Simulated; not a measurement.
# Screening in CaTiO3 (Perovskite), part 2 of 2

How strongly does CaTiO3 (Perovskite) screen? Routes: perturbation theory, a sum over states and the RPA step of G0W0.

Linear response on LDA, plane waves, PAW. Known limits of the many-body steps: not at the basis limit; coarse k mesh.

So far. Step 2 (Response to a homogeneous field): One over ε∞ averages 0.16, under the quarter of exact exchange in PBE0, which by this rule of thumb may open the gap too far. Step 3 (Independent-particle spectrum): The sum gives ε∞ = 6.59 and 6.57 without local fields.

## Step 3: Independent-particle spectrum (continued)

Level of this step: independent-particle optics on LDA, plane waves, PAW.

Independent particles, no local fields, Gaussian width 0.2 eV. Table of loss function by photon energy; read off at these points:

| photon energy (eV) | xx | yy | zz |
| --- | --- | --- | --- |
| 2.00 | 2.0e-5 | 2.8e-5 | 2.0e-5 |
| 2.50 | 0.0107 | 0.00936 | 0.00945 |
| 3.00 | 0.0410 | 0.0393 | 0.0409 |
| 3.50 | 0.0558 | 0.0524 | 0.0526 |
| 4.00 | 0.0676 | 0.0606 | 0.0643 |
| 4.50 | 0.100 | 0.0954 | 0.103 |
| 5.00 | 0.201 | 0.206 | 0.205 |
| 5.20 | 0.252 | 0.253 | 0.254 |
| 5.50 | 0.170 | 0.179 | 0.160 |
| 6.00 | 0.178 | 0.180 | 0.166 |
| 6.50 | 0.159 | 0.159 | 0.156 |
| 7.00 | 0.133 | 0.142 | 0.139 |
| 7.50 | 0.154 | 0.160 | 0.138 |
| 8.00 | 0.153 | 0.139 | 0.144 |
| 8.50 | 0.201 | 0.175 | 0.179 |
| 9.00 | 0.237 | 0.206 | 0.219 |
| 9.50 | 0.296 | 0.260 | 0.292 |
| 10.00 | 0.326 | 0.341 | 0.350 |
| 10.50 | 0.373 | 0.347 | 0.389 |
| 11.00 | 0.436 | 0.387 | 0.384 |
| 11.50 | 0.527 | 0.425 | 0.430 |
| 12.00 | 0.904 | 0.740 | 0.720 |
| 12.50 | 1.20 | 1.46 | 1.14 |
| 12.60 | 1.17 | 1.56 | 1.19 |
| 12.70 | 1.11 | 1.53 | 1.19 |
| 13.00 | 0.964 | 1.18 | 1.06 |
| 13.50 | 0.781 | 0.718 | 0.859 |
| 14.00 | 0.491 | 0.488 | 0.603 |
| 14.50 | 0.564 | 0.457 | 0.582 |
| 14.60 | 0.598 | 0.488 | 0.593 |
| 15.00 | 0.431 | 0.416 | 0.502 |
| 15.50 | 0.321 | 0.356 | 0.344 |
| 16.00 | 0.281 | 0.316 | 0.329 |
| 16.50 | 0.270 | 0.316 | 0.287 |
| 17.00 | 0.347 | 0.366 | 0.320 |
| 17.50 | 0.379 | 0.364 | 0.376 |
| 18.00 | 0.329 | 0.351 | 0.354 |
| 18.50 | 0.302 | 0.321 | 0.337 |
| 19.00 | 0.295 | 0.284 | 0.310 |
| 19.50 | 0.370 | 0.384 | 0.399 |
| 20.00 | 0.480 | 0.504 | 0.522 |
| 20.50 | 0.551 | 0.553 | 0.570 |
| 21.00 | 0.711 | 0.709 | 0.677 |
| 21.50 | 0.887 | 0.854 | 0.797 |
| 21.70 | 0.950 | 0.830 | 0.868 |
| 22.00 | 0.822 | 0.745 | 0.782 |
| 22.50 | 0.653 | 0.611 | 0.646 |
| 23.00 | 0.575 | 0.638 | 0.567 |
| 23.50 | 0.593 | 0.654 | 0.615 |
| 24.00 | 0.579 | 0.640 | 0.620 |
| 24.50 | 0.398 | 0.391 | 0.472 |
| 25.00 | 0.185 | 0.196 | 0.214 |

## Step 4: RPA screening from the G0W0 run

Now the one-shot GW correction: screening in the RPA, then the self-energy of the levels asked for.

This step: G0W0 on LDA, plane waves, PAW.

Input file input.yaml:

```yaml
crystal:
  lattice:
    - [5.44, 0.0, 0.0]
    - [0.0, 7.639, 0.0]
    - [0.0, 0.0, 5.38]
  atoms:
    - { symbol: Ca, position: [0.0356, 0.25, 0.00648] }
    - { symbol: Ca, position: [0.9644, 0.75, 0.99352] }
    - { symbol: Ca, position: [0.4644, 0.75, 0.50648] }
    - { symbol: Ca, position: [0.5356, 0.25, 0.49352] }
    - { symbol: Ti, position: [0.5, 0.0, 0.0] }
    - { symbol: Ti, position: [0.5, 0.5, 0.0] }
    - { symbol: Ti, position: [0.0, 0.0, 0.5] }
    - { symbol: Ti, position: [0.0, 0.5, 0.5] }
    - { symbol: O, position: [0.9839, 0.25, 0.5711] }
    - { symbol: O, position: [0.0161, 0.75, 0.4289] }
    - { symbol: O, position: [0.5161, 0.75, 0.0711] }
    - { symbol: O, position: [0.4839, 0.25, 0.9289] }
    - { symbol: O, position: [0.2888, 0.0373, 0.2897] }
    - { symbol: O, position: [0.7112, 0.5373, 0.7103] }
    - { symbol: O, position: [0.2112, 0.9627, 0.7897] }
    - { symbol: O, position: [0.7888, 0.4627, 0.2103] }
    - { symbol: O, position: [0.7112, 0.9627, 0.7103] }
    - { symbol: O, position: [0.2888, 0.4627, 0.2897] }
    - { symbol: O, position: [0.7888, 0.0373, 0.2103] }
    - { symbol: O, position: [0.2112, 0.5373, 0.7897] }
kpoints:
  mp_grid: { grid: [4, 2, 4] }
hamiltonian:
  xc: lda
scf:
  occupations: { method: fixed }
gw:
  n_empty_bands: 932
  ecut_chi: 150.0
  qp_bands: [v4, c4]
  qp_kpoints: band_edges
  screening: { model: contour_deformation }
```

Run with:

```bash
$ dft run input.yaml --threads 8 --pin off --max-ram 55296MiB --backend cuda --events-out ev --progress --plain --runs-dir out --devices 1 --max-vram 24GiB
```

Numbers of over 12 decimals in the logs are rounded to 6 here.

What it wrote:

```text
GPUs: using 1 of 1 available (devices: 1).
[...]
GPU FFT provider: cuFFT
GPU libraries: cuBLAS 13.8.2, cuFFT 12.4.0, cuSOLVER 12.3.4
Crystal: 20 atoms, lattice volume = 223.572 Å³
Basis set: ecut = 420 eV, 4351 PW (Γ)
Bands: 100, of which v1, the nominal top of the filled ones, is band 80 counted from 1 (79 counted from 0)
Symmetry: 8 space group operations
[...]
k-points: 18 of 32
[...]
0    84     11.2290   -13.1644    -6.9917   -21.6359  0.7272    12.7598    12.7087  root
[...]
17    81     11.9942   -14.2726    -6.8105   -22.4927  0.7119    13.4577    13.4038  root
    17    82     11.9942   -14.2726    -6.8105   -22.4927  0.7119    13.4577    13.4038  root
    17    83     11.9942   -14.2726    -6.8105   -22.4927  0.7119    13.4577    13.4038  root
    17    84     11.9942   -14.2726    -6.8105   -22.4927  0.7119    13.4577    13.4038  root
[key lines of the parts left out:]
SCF converged after 8 iterations
Free energy (F): -23590.529472 eV
Fermi energy:    8.668757 eV
```

Wall time 51 s (1 × NVIDIA H100 80GB HBM3 with 8 threads of AMD EPYC 7R13 (Zen 3), shared host); peak memory 5.1 GiB.

Numbers from this step:

- bands summed: 1012
- RPA ε∞ on this mesh (eigenvalues): 6.215, 6.327, 6.471
- plane waves in the screening matrix: 923
- G0W0 gap on the mesh: 4.057 eV
- k of the valence top: 0, 0, 0
- k of the conduction bottom: 0, 0, 0
- starting gap on the mesh: 2.334 eV
- least direct G0W0 gap on the computed points: 4.057 eV

The gap on the mesh goes from 2.33 eV to 4.06 eV, a correction of +1.72 eV. Between the two edge states, bare exchange in place of the xc potential would open the gap by 12.59 eV, and correlation takes back 10.88 eV.

Mean over the mesh in bins of 0.25 1/Å. Static inverse dielectric function, diagonal against length of q+G:

| length of q+G (Å⁻¹) | static inverse dielectric function, diagonal |
| --- | --- |
| 0.29 | 0.181 |
| 0.52 | 0.221 |
| 0.77 | 0.277 |
| 1.00 | 0.334 |
| 1.26 | 0.405 |
| 1.51 | 0.470 |
| 1.75 | 0.532 |
| 2.00 | 0.588 |
| 2.25 | 0.640 |
| 2.50 | 0.685 |
| 2.74 | 0.725 |
| 3.00 | 0.762 |
| 3.26 | 0.792 |
| 3.51 | 0.817 |
| 3.75 | 0.838 |
| 4.00 | 0.857 |
| 4.25 | 0.874 |
| 4.51 | 0.890 |
| 4.76 | 0.904 |
| 5.01 | 0.916 |
| 5.26 | 0.928 |
| 5.50 | 0.938 |
| 5.76 | 0.947 |
| 6.00 | 0.955 |
| 6.20 | 0.961 |

## Step 5: The values together

Times are wall times on 1 × NVIDIA H100 80GB HBM3 with 8 threads of AMD EPYC 7R13 (Zen 3), shared host, good to a factor of about two.

| method | mesh | ε∞, low | middle | high | mean | time |
| --- | --- | --- | --- | --- | --- | --- |
| perturbation theory (local fields and xc kernel) | 4×4×4 (response on 384 points) | 6.32 | 6.35 | 6.39 | 6.35 | 25 s |
| sum over states (no local fields) | 4×4×4 | 6.57 | 6.57 | 6.59 | 6.57 | 43 s |
| RPA with local fields, on the GW mesh | 4×2×4 | 6.22 | 6.33 | 6.47 | 6.34 | 51 s |

## Step 6: Summary of results

| Quantity | Value |
| --- | --- |
| perturbation theory (local fields and xc kernel) | 6.32, 6.35, 6.39 |
| sum over states (no local fields) | 6.57, 6.57, 6.59 |
| RPA with local fields, on the GW mesh | 6.22, 6.33, 6.47 |

What this shows: Mean Born effective charge: Ca1 2.45, Ti5 7.05, O9 -3.17, O13 -3.16 e. The most distinct maxima of the ε₂ (xx) lie at 4.4, 8.0 and 19.3 eV, the highest at 4.4 eV. Distinct peaks of the loss function (xx) stand at 12.5, 14.6 and 21.7 eV; the one at 12.5 eV is strongest. The sum without local fields gives 6.57 in the mean against 6.35 by perturbation theory; local fields lower ε∞ and the xc kernel gives part of it back, though the sum also carries the error of its own mesh. The RPA values on the 4×2×4 mesh average 1.00 times those of perturbation theory (means 6.34 and 6.35). Without the xc kernel RPA should lie a little lower; here the means agree. LDA usually puts the gap too low, which tends to raise ε∞. Ions are clamped, so the lattice part of the static constant is not in these numbers.

[Paths, hosts, dates, memory and timing lines, banners, echoed tables and standing remarks are left out of the program output.]

[Logs are printed without paths, hosts, clocks, repeated set-up lines and the standing remarks that a program may print on its own settings, such as how far it seeks lower states.]

[Runs of the session that timed out or met a known fault of the program may be left out.]

[Cells called generated may have been cut or substituted from an entry of the Crystallography Open Database or the Materials Project.]

[Hosts, paths, dates, database ids (printed as entryN), source tags and the programs' standing remarks are cut or masked in the printed files.]
